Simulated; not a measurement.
## V_Na (0) in a 54-atom cell of NaCl (Fm-3m)

Aim: the structure, spin and electronic states of V_Na in NaCl (Fm-3m) with charge 0. The model is a cell of 54 host atoms with 1 Na taken out.

Calculated with an electronic-structure code; plane-wave PAW DFT, PBEsol; relaxation and single points of a defect supercell.

## 1. The starting structure

The cell holds 53 atoms: 26 Na and 27 Cl. Its edges and angles: a = 11.883 Å, b = 11.883 Å, c = 11.883 Å, α = 60.0°, β = 60.0°, γ = 60.0°. It derives from NaCl (space group Fm-3m). Nearest the centre at fractional (0.667, 0.667, 0.333): Cl28 at 2.80 Å, Cl44 at 2.80 Å, Cl32 at 2.80 Å, Cl46 at 2.80 Å, Cl34 at 2.80 Å, Cl50 at 2.80 Å, Na35 at 3.96 Å, Na39 at 3.96 Å.

Structure file:

```xyz
53
Lattice="0.0000 8.4029 8.4029 8.4029 0.0000 8.4029 8.4029 8.4029 0.0000" Properties=species:S:1:pos:R:3 pbc="T T T"
Na    0.0000    0.0000    0.0000
Cl    2.8010    2.8010    2.8010
Na    2.8010    2.8010    0.0000
Cl    5.6019    5.6019    2.8010
Na    5.6019    5.6019    0.0000
Cl    8.4029    8.4029    2.8010
Na    2.8010    0.0000    2.8010
Cl    5.6019    2.8010    5.6019
Na    5.6019    2.8010    2.8010
Cl    8.4029    5.6019    5.6019
Na    8.4029    5.6019    2.8010
Cl   11.2038    8.4029    5.6019
Na    5.6019    0.0000    5.6019
Cl    8.4029    2.8010    8.4029
Na    8.4029    2.8010    5.6019
Cl   11.2038    5.6019    8.4029
Na   11.2038    5.6019    5.6019
Cl   14.0048    8.4029    8.4029
Na    0.0000    2.8010    2.8010
Cl    2.8010    5.6019    5.6019
Na    2.8010    5.6019    2.8010
Cl    5.6019    8.4029    5.6019
Na    5.6019    8.4029    2.8010
Cl    8.4029   11.2038    5.6019
Na    2.8010    2.8010    5.6019
Cl    5.6019    5.6019    8.4029
Na    5.6019    5.6019    5.6019
Cl    8.4029    8.4029    8.4029
Na    8.4029    8.4029    5.6019
Cl   11.2038   11.2038    8.4029
Na    5.6019    2.8010    8.4029
Cl    8.4029    5.6019   11.2038
Na    8.4029    5.6019    8.4029
Cl   11.2038    8.4029   11.2038
Na   11.2038    8.4029    8.4029
Cl   14.0048   11.2038   11.2038
Na    0.0000    5.6019    5.6019
Cl    2.8010    8.4029    8.4029
Na    2.8010    8.4029    5.6019
Cl    5.6019   11.2038    8.4029
Na    5.6019   11.2038    5.6019
Cl    8.4029   14.0048    8.4029
Na    2.8010    5.6019    8.4029
Cl    5.6019    8.4029   11.2038
Na    5.6019    8.4029    8.4029
Cl    8.4029   11.2038   11.2038
Na    8.4029   11.2038    8.4029
Cl   11.2038   14.0048   11.2038
Na    5.6019    5.6019   11.2038
Cl    8.4029    8.4029   14.0048
Cl   11.2038   11.2038   14.0048
Na   11.2038   11.2038   11.2038
Cl   14.0048   14.0048   14.0048
```

The host's dielectric constants go in as inputs: 2.56 for the electrons alone, 6.02 with the ions, from a response run on this crystal (DFPT, PBEsol) at that run's own cell.

The cell's shortest repeat is 11.9 Å.

The total moment is held at 1 μB.

## 2. Relaxing the atoms, PBEsol

Random displacements of about 0.05 Å break the site symmetry at the start, so that the relaxation can reach a distorted minimum if there is one. Forces are taken at one point at (¼, ¼, ¼). The electron count is odd, so at least one spin is unpaired; this run locks the moment at 1 μB.

Input file q0_M1.relax/input.yaml:

```yaml
crystal:
  lattice:
    - [0.0, 2.80096063, 2.80096063]
    - [2.80096063, 0.0, 2.80096063]
    - [2.80096063, 2.80096063, 0.0]
  atoms:
    - { symbol: Na, position: [0.0, 0.0, 0.0] }
    - { symbol: Cl, position: [0.5, 0.5, 0.5] }
  supercell: [3, 3, 3]
  defects: [{ vacancy: 50 }]
basis:
  ecutwfc: 420
  xc_grid: 2
hamiltonian:
  xc: pbesol
  pseudopotentials: { kind: paw, paw: { folder: soft_1 }, xc_functional: pbe }
kpoints:
  mp_grid: { grid: [1, 1, 1], shift: [0.25, 0.25, 0.25] }
magnetization:
  spin_polarized: true
  initial_magnetization: 1
  spin_locking: { lock_magnetization: hard }
scf:
  occupations: { method: fixed }
  max_iter: 60
output:
  forces: true
  charged_corrections: { epsilon: 2.56, static_epsilon: 6.02 }
relax:
  f_tol: 0.02
  max_steps: 80
  random_displacement: { amplitude: 0.05, seed: 6412 }
checkpoint:
  write: "../q0_M1.relax.run"
  compress: false
  write_wavefunctions: true
  write_every: 100000
```

Started as:

```
> dft run input.yaml --threads 4 --pin off --max-ram 15073MiB --backend cpu --events-out ev --progress --plain --runs-dir out
```

Numbers of over 12 decimals in the logs are rounded to 6 here.

What it wrote:

```text
[... repeated set-up lines and file paths are left out, and long positions are rounded to six places ...]
Engine: dft, x86_64-unknown-linux-gnu
Pseudopotentials: kind: paw
Pseudopotential: Na, paw, valence charge 9, recommended cutoff 420 eV (normal), soft_1/Na.paw
Pseudopotential: Cl, paw, valence charge 7, recommended cutoff 420 eV (normal), soft_1/Cl.paw
Functional definition: PBEsol
  exchange = pbesol_x
  correlation = pbesol_c
Crystal: 53 atoms, lattice volume = 1186.628 Å³
Basis set: ecut = 420 eV, 23289 PW (Γ), exchange–correlation on 160×160×160 points (8 copies of the dense FFT grid, shifted against one another)
Bands: 265, of which v1, the nominal top of the filled ones, is band 212 counted from 1 (211 counted from 0)
Symmetry: 1 space group operations
k-points: 1
Non-local potential: Na, projectors of the file, l = 0: 3, l = 1: 2, l = 2: 1
Non-local potential: Cl, projectors of the file, l = 0: 2, l = 1: 2, l = 2: 1
PAW form: soft (Blöchl's): semilocal exchange-correlation on the pseudo side does not see the compensation charge
PAW frozen core: Na, regenerated for the run's functional, and the local potential with it (the file was generated under x = pbe(κ = 0.804, μ = 0.219515), c = pbe(β = 0.066725))
PAW frozen core: Cl, regenerated for the run's functional, and the local potential with it (the file was generated under x = pbe(κ = 0.804, μ = 0.219515), c = pbe(β = 0.066725))
PAW one-centre angular grid: Na, 110 points (default); XC on 64 Gauss nodes
PAW one-centre angular grid: Cl, 110 points (default); XC on 64 Gauss nodes
Initial density: superposition of atomic densities (chi_scale 0.1, normalization cell, long waves kept (reshape's long-wave potential 0.26 eV rms))
Starting moments: Σ|m| = 1 μB on 53 of 53 sites
Initial wavefunctions: pseudopotential atomic-orbital guess
Functional: x = pbesol(κ = 0.804, μ = 0.123457), c = pbesol(β = 0.046)
SCF iter   1: F=—  HF=-67134.203796 eV  |F-HF|=—  |Δ(HF+E_count)|=         —  Δρ=3.90e-2 (↑3.55e-2 ↓3.90e-2)  dr2=5.91e1  dr2_m=1.95e-1  M=1.000 μB ∫|m|=1.045 μB  β_m=0.30  ethr=3.10e-3  ⟨swp⟩=6.0  Hψ=1484  notcnv=0  defer=96
preconditioner: auto → Resta (q_TF=auto, 2.297 Å⁻¹)  ε∞=2.9  [insulator: Δε(μ)=0.142 eV  Ē_g=11.346 eV  n_scr=258 (ndim 8)  ℏωp=15.8 eV  f_vac=0.005  ε∞_Penn≈2.9]
spin=Collinear: Resta preconditioning applied to the charge; magnetization (m = ρ↑ − ρ↓) channel mixes plain (no charge-response kernel on spin).
SCF iter   2: F=—  HF=-67116.795116 eV  |F-HF|=—  |Δ(HF+E_count)|=    1.74e1  Δρ=2.36e-2 (↑2.03e-2 ↓2.36e-2)  dr2=2.41e1  dr2_m=1.80e-1  M=1.000 μB ∫|m|=1.061 μB  β_m=0.49  ethr=3.10e-3  ⟨swp⟩=3.0  Hψ=950  notcnv=0  defer=103
SCF iter   3: F=—  HF=-67108.819990 eV  |F-HF|=—  |Δ(HF+E_count)|=    7.98e0  Δρ=1.54e-2 (↑5.78e-3 ↓1.54e-2)  dr2=9.98e0  dr2_m=4.48e-1  M=1.000 μB ∫|m|=1.115 μB  β_m=0.43  ethr=3.10e-3  ⟨swp⟩=3.5  Hψ=1328  notcnv=0  defer=103
SCF iter   4: F=—  HF=-67107.108416 eV  |F-HF|=—  |Δ(HF+E_count)|=    1.71e0  Δρ=1.01e-2 (↑3.90e-3 ↓1.01e-2)  dr2=3.71e0  dr2_m=2.22e-1  M=1.000 μB ∫|m|=1.101 μB  β_m=0.63  ethr=2.36e-3  ⟨swp⟩=2.0  Hψ=739  notcnv=0  defer=103
SCF iter   5: F=—  HF=-67106.794452 eV  |F-HF|=—  |Δ(HF+E_count)|=   3.14e-1  Δρ=9.63e-3 (↑2.35e-3 ↓9.63e-3)  dr2=3.40e0  dr2_m=2.23e-1  M=1.000 μB ∫|m|=1.112 μB  β_m=0.63  ethr=8.77e-4  ⟨swp⟩=2.5  Hψ=679  notcnv=0  defer=103
SCF iter   6: F=—  HF=-67106.626491 eV  |F-HF|=—  |Δ(HF+E_count)|=   1.68e-1  Δρ=7.88e-3 (↑9.29e-4 ↓7.88e-3)  dr2=2.09e0  dr2_m=1.55e-1  M=1.000 μB ∫|m|=1.111 μB  β_m=0.67  ethr=8.03e-4  ⟨swp⟩=2.5  Hψ=630  notcnv=0  defer=103
SCF iter   7: F=—  HF=-67106.524545 eV  |F-HF|=—  |Δ(HF+E_count)|=   1.02e-1  Δρ=8.49e-3 (↑5.93e-4 ↓8.49e-3)  dr2=2.40e0  dr2_m=1.92e-1  M=1.000 μB ∫|m|=1.087 μB  β_m=0.51  ethr=4.95e-4  ⟨swp⟩=2.0  Hψ=568  notcnv=0  defer=103
SCF iter   8: F=—  HF=-67106.447784 eV  |F-HF|=—  |Δ(HF+E_count)|=   7.68e-2  Δρ=6.26e-3 (↑5.14e-4 ↓6.26e-3)  dr2=1.27e0  dr2_m=1.03e-1  M=1.000 μB ∫|m|=1.073 μB  β_m=0.44  ethr=4.95e-4  ⟨swp⟩=1.0  Hψ=439  notcnv=0  defer=98
SCF iter   9: F=—  HF=-67106.396202 eV  |F-HF|=—  |Δ(HF+E_count)|=   5.16e-2  Δρ=5.71e-3 (↑3.45e-4 ↓5.71e-3)  dr2=9.97e-1  dr2_m=9.05e-2  M=1.000 μB ∫|m|=1.065 μB  β_m=0.72  ethr=3.01e-4  ⟨swp⟩=1.0  Hψ=439  notcnv=0  defer=96
SCF iter  10: F=—  HF=-67106.403979 eV  |F-HF|=—  |Δ(HF+E_count)|=   7.78e-3  Δρ=6.51e-3 (↑3.86e-4 ↓6.51e-3)  dr2=1.40e0  dr2_m=1.12e-1  M=1.000 μB ∫|m|=1.071 μB  β_m=0.53  ethr=2.36e-4  ⟨swp⟩=2.0  Hψ=443  notcnv=0  defer=103
SCF iter  11: F=—  HF=-67106.407046 eV  |F-HF|=—  |Δ(HF+E_count)|=   3.07e-3  Δρ=5.73e-3 (↑2.65e-4 ↓5.73e-3)  dr2=1.04e0  dr2_m=8.77e-2  M=1.000 μB ∫|m|=1.070 μB  β_m=0.48  ethr=2.36e-4  ⟨swp⟩=1.5  Hψ=502  notcnv=0  defer=103
SCF iter  12: F=—  HF=-67106.411197 eV  |F-HF|=—  |Δ(HF+E_count)|=   4.15e-3  Δρ=6.12e-3 (↑2.43e-4 ↓6.12e-3)  dr2=1.22e0  dr2_m=9.94e-2  M=1.000 μB ∫|m|=1.068 μB  β_m=0.31  ethr=2.36e-4  ⟨swp⟩=1.0  Hψ=439  notcnv=0  defer=94
SCF iter  13: F=—  HF=-67106.374866 eV  |F-HF|=—  |Δ(HF+E_count)|=   3.63e-2  Δρ=2.90e-3 (↑1.99e-4 ↓2.90e-3)  dr2=2.71e-1  dr2_m=2.26e-2  M=1.000 μB ∫|m|=1.046 μB  β_m=0.26  ethr=2.36e-4  ⟨swp⟩=1.0  Hψ=504  notcnv=0  defer=91
SCF iter  14: F=—  HF=-67106.371589 eV  |F-HF|=—  |Δ(HF+E_count)|=   3.28e-3  Δρ=3.73e-3 (↑1.71e-4 ↓3.73e-3)  dr2=4.21e-1  dr2_m=3.77e-2  M=1.000 μB ∫|m|=1.056 μB  β_m=0.09  ethr=6.41e-5  ⟨swp⟩=1.0  Hψ=439  notcnv=0  defer=93
SCF iter  15: F=—  HF=-67106.375560 eV  |F-HF|=—  |Δ(HF+E_count)|=   3.97e-3  Δρ=4.99e-3 (↑1.88e-4 ↓4.99e-3)  dr2=7.79e-1  dr2_m=6.65e-2  M=1.000 μB ∫|m|=1.061 μB  β_m=0.17  ethr=6.41e-5  ⟨swp⟩=1.0  Hψ=439  notcnv=0  defer=93
SCF iter  16: F=—  HF=-67106.364110 eV  |F-HF|=—  |Δ(HF+E_count)|=   1.14e-2  Δρ=2.36e-3 (↑1.66e-4 ↓2.36e-3)  dr2=1.36e-1  dr2_m=1.52e-2  M=1.000 μB ∫|m|=1.048 μB  β_m=0.30  ethr=6.41e-5  ⟨swp⟩=1.0  Hψ=439  notcnv=0  defer=92
SCF iter  17: F=—  HF=-67106.363846 eV  |F-HF|=—  |Δ(HF+E_count)|=   2.64e-4  Δρ=2.93e-3 (↑1.52e-4 ↓2.93e-3)  dr2=2.79e-1  dr2_m=2.32e-2  M=1.000 μB ∫|m|=1.044 μB  β_m=0.36  ethr=3.22e-5  ⟨swp⟩=1.0  Hψ=439  notcnv=0  defer=95
SCF iter  18: F=—  HF=-67106.375603 eV  |F-HF|=—  |Δ(HF+E_count)|=   1.18e-2  Δρ=5.26e-3 (↑1.21e-4 ↓5.26e-3)  dr2=8.61e-1  dr2_m=7.41e-2  M=1.000 μB ∫|m|=1.059 μB  β_m=0.21  ethr=3.22e-5  ⟨swp⟩=2.0  Hψ=447  notcnv=0  defer=103  recentre
SCF iter  19: F=—  HF=-67106.364403 eV  |F-HF|=—  |Δ(HF+E_count)|=   1.12e-2  Δρ=3.00e-3 (↑1.06e-4 ↓3.00e-3)  dr2=2.41e-1  dr2_m=2.43e-2  M=1.000 μB ∫|m|=1.048 μB  β_m=0.19  ethr=3.22e-5  ⟨swp⟩=1.0  Hψ=501  notcnv=0  defer=95
[...]
SCF iter  40: F=—  HF=-67106.361712 eV  |F-HF|=—  |Δ(HF+E_count)|=   1.49e-6  Δρ=7.10e-5 (↑1.92e-6 ↓7.10e-5)  dr2=1.36e-4  dr2_m=1.36e-5  M=1.000 μB ∫|m|=1.039 μB  β_m=0.20  ethr=5.14e-10  ⟨swp⟩=3.0  Hψ=872  notcnv=0  recentre
SCF iter  41: F=—  HF=-67106.361711 eV  |F-HF|=—  |Δ(HF+E_count)|=   1.32e-6  Δρ=1.69e-5 (↑1.22e-6 ↓1.69e-5)  dr2=6.36e-6  dr2_m=7.61e-7  M=1.000 μB ∫|m|=1.039 μB  β_m=0.18  ethr=5.14e-10  ⟨swp⟩=1.5  Hψ=1122  notcnv=0
SCF iter  42: F=—  HF=-67106.361711 eV  |F-HF|=—  |Δ(HF+E_count)|=   6.88e-9  Δρ=1.82e-5 (↑8.83e-7 ↓1.82e-5)  dr2=8.58e-6  dr2_m=8.93e-7  M=1.000 μB ∫|m|=1.039 μB  β_m=0.13  ethr=5.14e-10  ⟨swp⟩=2.0  Hψ=540  notcnv=0
SCF iter  43: F=—  HF=-67106.361711 eV  |F-HF|=—  |Δ(HF+E_count)|=   4.53e-8  Δρ=7.22e-6 (↑8.74e-7 ↓7.22e-6)  dr2=1.07e-6  dr2_m=1.49e-7  M=1.000 μB ∫|m|=1.039 μB  β_m=0.10  ethr=5.14e-10  ⟨swp⟩=1.5  Hψ=541  notcnv=0
SCF iter  44: F=-67106.361711 eV  HF=-67106.361711 eV  |F-HF|=4.95e-8  |Δ(HF+E_count)|=   1.44e-8  Δρ=1.83e-6 (↑6.02e-7 ↓1.83e-6)  dr2=8.79e-8  dr2_m=1.04e-8  M=1.000 μB ∫|m|=1.039 μB  ethr=2.54e-10  ⟨swp⟩=2.0  Hψ=715  notcnv=0
SCF 1 converged in 44 iterations: F = -67106.361711 eV  dr2 = 8.79e-8
  greatest PAW one-centre occupation: 0.999 electrons in one spin orbital (limit 2), on the Na atom at site 0 (counted from 0), in its partial waves of l = 0
relax step   1: F+E_penalty+E_count = -67106.36171091 eV  Δ(F+E_penalty+E_count) = +0.000e0 eV  max|allowed force component| = 2.283e-1 eV/Å  Δτ_max = 0.0000 Å  (44 SCF iters, dr2 threshold 1.00e-5 eV, accepted)
[... the SCF cycles and remarks between the steps are left out from here to the last step ...]
relax step   2: F+E_penalty+E_count = -67106.56745499 eV  Δ(F+E_penalty+E_count) = -2.057e-1 eV  max|allowed force component| = 9.161e-2 eV/Å  Δτ_max = 0.1214 Å  (39 SCF iters, dr2 threshold 3.26e-6 eV, accepted)
relax step   3: F+E_penalty+E_count = -67106.59873101 eV  Δ(F+E_penalty+E_count) = -3.128e-2 eV  max|allowed force component| = 1.246e-2 eV/Å  Δτ_max = 0.0539 Å  (40 SCF iters, dr2 threshold 5.25e-7 eV, accepted)
iter 1 solved again at ethr=4.20e-12 eV; its pass at ethr=3.10e-3 eV (dr2=1.77e-8 eV) is discarded
SCF iter   1: F=—  HF=-67106.598731 eV  |F-HF|=—  |Δ(HF+E_count)|=         —  Δρ=4.53e-7 (↑2.88e-8 ↓4.53e-7)  dr2=2.94e-9  dr2_m=5.92e-10  M=1.000 μB ∫|m|=1.038 μB  β_m=0.30  ethr=4.20e-12  ⟨swp⟩=1.0  Hψ=1412  notcnv=0  defer=91
SCF iter   2: F=—  HF=-67106.598731 eV  |F-HF|=—  |Δ(HF+E_count)|=   8.88e-9  Δρ=1.48e-5 (↑4.07e-8 ↓1.48e-5)  dr2=3.12e-6  dr2_m=5.91e-7  M=1.000 μB ∫|m|=1.038 μB  β_m=0.15  ethr=1.00e-12  ⟨swp⟩=1.5  Hψ=625  notcnv=0  recentre
iter 3 did not close the SCF: its close was put off for a magnetic moment that had not settled (scf_convergence_deferred on its scf_iter line)
SCF iter   3: F=-67106.598731 eV  HF=-67106.598731 eV  |F-HF|=3.04e-9  |Δ(HF+E_count)|=   8.86e-9  Δρ=6.01e-7 (↑2.59e-8 ↓6.01e-7)  dr2=5.06e-9  dr2_m=1.03e-9  M=1.000 μB ∫|m|=1.038 μB  β_m=0.11  ethr=1.00e-12  ⟨swp⟩=1.0  Hψ=982  notcnv=0
iter 4 did not close the SCF: its close was put off for a magnetic moment that had not settled (scf_convergence_deferred on its scf_iter line)
SCF iter   4: F=-67106.598731 eV  HF=-67106.598731 eV  |F-HF|=2.85e-9  |Δ(HF+E_count)|=  1.46e-11  Δρ=5.86e-7 (↑2.48e-8 ↓5.86e-7)  dr2=4.80e-9  dr2_m=9.46e-10  M=1.000 μB ∫|m|=1.038 μB  β_m=0.06  ethr=1.00e-12  ⟨swp⟩=1.0  Hψ=977  notcnv=0
SCF iter   5: F=-67106.598731 eV  HF=-67106.598731 eV  |F-HF|=3.93e-10  |Δ(HF+E_count)|=  1.46e-11  Δρ=2.30e-7 (↑2.48e-8 ↓2.30e-7)  dr2=7.03e-10  dr2_m=1.57e-10  M=1.000 μB ∫|m|=1.038 μB  ethr=1.00e-12  ⟨swp⟩=1.0  Hψ=977  notcnv=0
SCF 4 converged in 5 iterations: F = -67106.598731 eV  dr2 = 7.03e-10
relax step   4: F+E_penalty+E_count = -67106.59873101 eV  Δ(F+E_penalty+E_count) = -1.310e-9 eV  max|allowed force component| = 1.245e-2 eV/Å  Δτ_max = 0.0000 Å  (5 SCF iters, accepted)
NSCF: frozen V_eff on 1 k-points
the search or the solves at the SCF's close seem to have found levels that the self-consistency loop had missed (the run counts 2). By its estimate they hold under 1e-12 electrons; where the run keeps them, the occupations were computed again with them
SCF converged after 5 iterations
Magnetization: 1.0000 μB (212.0000 up, 211.0000 down)
Absolute magnetization: 1.0386 μB (∫|ρ↑−ρ↓|, with the PAW one-centre terms)
Spin contamination: 0.0002 ħ² per cell (⟨S²⟩ above its minimum at these occupations)
Per-site moments (μB) at R_I (Å): [(0.000470706, 1.123846), (0.027922, 1.155176), (2.154447068562453e-5, 1.154171), [... 50 left out ...]
Free energy (F): -67106.598731 eV
Harris-Foulkes:  -67106.598731 eV  (|F-HF|=3.93e-10)
Internal energy: -67106.598731 eV  (E = F + TS)
E sigma→0 (E₀):  -67106.598731 eV
Fermi energy:    1.027101 (↑ 0.966897, ↓ 1.027101) eV
--- Per-component energies (eV) ---
  E_band       = -6130.355240
  E_kinetic    = 7086.135882
  E_local      = -44336.085918  (includes V_loc(G=0)·N_el)
  E_nonlocal   = 8102.183010
  E_hartree    = 15010.230201
  E_xc         = -3834.761087
  E_vxc        = -4377.836681  (∫ρ·V_xc dr)
  E_paw        = -24695.970820  (= ΣΔE_a)
  E_vpaw       = -2625.215416  (= ΣTr[D̂ρ^β])
  E_aug_tail   = 0.003485  (compensation charges beyond the density's cutoff)
  E_ewald      = -24441.873192
  E_core_change = 3.539709  (= ΣΔE_core)
  E_smearing   = -0.000000  (= −TS)
  E_closure    = -0.000000  (closes the sum)
  Σ components = -67106.598731   (vs F -67106.598731, Δ=0.00e0)
--- Forces (eV/Å), atoms counted from 1 ---
  atom   1  Na    -0.00503659     0.00023934    -0.00104141
  atom   2  Cl     0.00700884    -0.00153001     0.00050622
  [... 25 atoms left out ...]
  atom  28  Cl     0.00165067     0.00089490    -0.00554951
  [... 3 atoms left out ...]
  atom  32  Cl     0.00178474    -0.00651412    -0.00447482
  atom  33  Na    -0.00063473    -0.00347902     0.00219940
  atom  34  Cl     0.00595031    -0.00606652     0.00059098
  atom  35  Na     0.00812707     0.00211334     0.00094271
  [... 8 atoms left out ...]
  atom  44  Cl     0.00258916     0.00378745    -0.00084595
  [... 1 atom left out ...]
  atom  46  Cl    -0.00341827     0.00318662    -0.00249800
  atom  47  Na     0.00332770     0.00353169    -0.00283640
  [... 2 atoms left out ...]
  atom  50  Cl    -0.00120964     0.00158138     0.01189154
  [... 1 atom left out ...]
  atom  52  Na     0.00682331     0.00196484     0.00155490
  [... 1 atom left out ...]
  max |Σ_I F_I| component: 1.81e-6 eV/Å
--- Band table (eV) ---
  k-point 0 ↑: bands = ["-47.6072", "-47.6052", "-47.6046", "-47.6036", [... 257 left out ...] "10.8948", "10.8961", "10.8985", "10.9572"]
  k-point 0 ↓: bands = ["-47.6073", "-47.6052", "-47.6047", "-47.6036", [... 257 left out ...] "10.9034", "10.9062", "10.9068", "10.9655"]
--- Relaxed structure (4 steps of the walk, 4 accepted, 0 SCFs on fresh bases) ---
  F+E_penalty+E_count = -67106.59873101 eV   max|allowed force component| = 1.245e-2 eV/Å
  atoms:
    - { symbol: Na, position: [0.000535, 0.001950, -0.000528] }
    - { symbol: Cl, position: [0.167605, 0.166383, 0.166871] }
    [... 25 atoms left out ...]
    - { symbol: Cl, position: [0.494122, 0.494696, 0.505265] }
    [... 3 atoms left out ...]
    - { symbol: Cl, position: [0.494458, 0.839859, 0.159985] }
    - { symbol: Na, position: [0.337425, 0.667027, 0.332903] }
    - { symbol: Cl, position: [0.494072, 0.839405, 0.506337] }
    - { symbol: Na, position: [0.338011, 0.666818, 0.661561] }
    [... 8 atoms left out ...]
    - { symbol: Cl, position: [0.839819, 0.493528, 0.160221] }
    [... 1 atom left out ...]
    - { symbol: Cl, position: [0.839800, 0.494423, 0.505425] }
    - { symbol: Na, position: [0.666943, 0.338901, 0.660858] }
    [... 2 atoms left out ...]
    - { symbol: Cl, position: [0.838553, 0.839702, 0.161020] }
    [... 1 atom left out ...]
    - { symbol: Na, position: [0.666968, 0.666872, 0.662081] }
    [... 1 atom left out ...]
```

It took 3.2 min on 4 threads of Intel Xeon Platinum 8559C (Emerald Rapids), shared host; peak memory 3.4 GiB; 12 min of CPU time.

Step by step:

| step | energy less that of the first step (eV) | largest force component (eV/Å) |
| --- | --- | --- |
| 1 | 0.0000 | 0.2283 |
| 2 | -0.2057 | 0.0916 |
| 3 | -0.2370 | 0.0125 |
| 4 | -0.2370 | 0.0124 |

The atoms that moved most (Å, from the sites as typed, ahead of the random displacement, the mean shift of all atoms taken out):

| atom | dx | dy | dz | length |
| --- | --- | --- | --- | --- |
| Cl44 | -0.110 | 0.002 | -0.004 | 0.110 |
| Cl34 | 0.103 | 0.005 | -0.003 | 0.103 |
| Cl46 | -0.002 | 0.102 | 0.003 | 0.102 |
| Cl32 | -0.002 | -0.101 | 0.004 | 0.101 |
| Cl28 | -0.001 | -0.003 | -0.098 | 0.098 |
| Cl50 | 0.005 | -0.002 | 0.093 | 0.094 |
| Na13 | 0.041 | 0.002 | -0.050 | 0.064 |
| Na47 | -0.003 | -0.045 | 0.045 | 0.063 |

The largest force component ends at 0.0124 eV/Å, within the tolerance of 0.02 eV/Å. The energy fell by 0.24 eV, counted from the randomly displaced start.

Neighbours of the ideal centre at the end:

| atom | distance (Å) |
| --- | --- |
| Cl28 | 2.895 |
| Cl50 | 2.898 |
| Cl46 | 2.901 |
| Cl32 | 2.904 |
| Cl34 | 2.905 |
| Cl44 | 2.910 |
| Na47 | 3.894 |
| Na13 | 3.899 |
| Na35 | 3.903 |
| Na21 | 3.906 |
| Na9 | 3.908 |
| Na52 | 3.910 |
| Na45 | 3.910 |
| Na49 | 3.912 |
| Na33 | 3.913 |
| Na37 | 3.914 |

(Part 1 of 2 ends here.)

[Logs are printed without paths, hosts, clocks, repeated set-up lines and the standing remarks that a program may print on its own settings, such as how far it seeks lower states.]

[Hosts, paths, dates, database ids (printed as entryN), source tags and the programs' standing remarks are cut or masked in the printed files.]

[A defect's name tells the site on which it was built; relaxed atoms can leave that site.]

[For some hosts the program warned that the k-mesh of the response run may be too coarse for force constants and the static dielectric constant; such warnings are not shown here.]
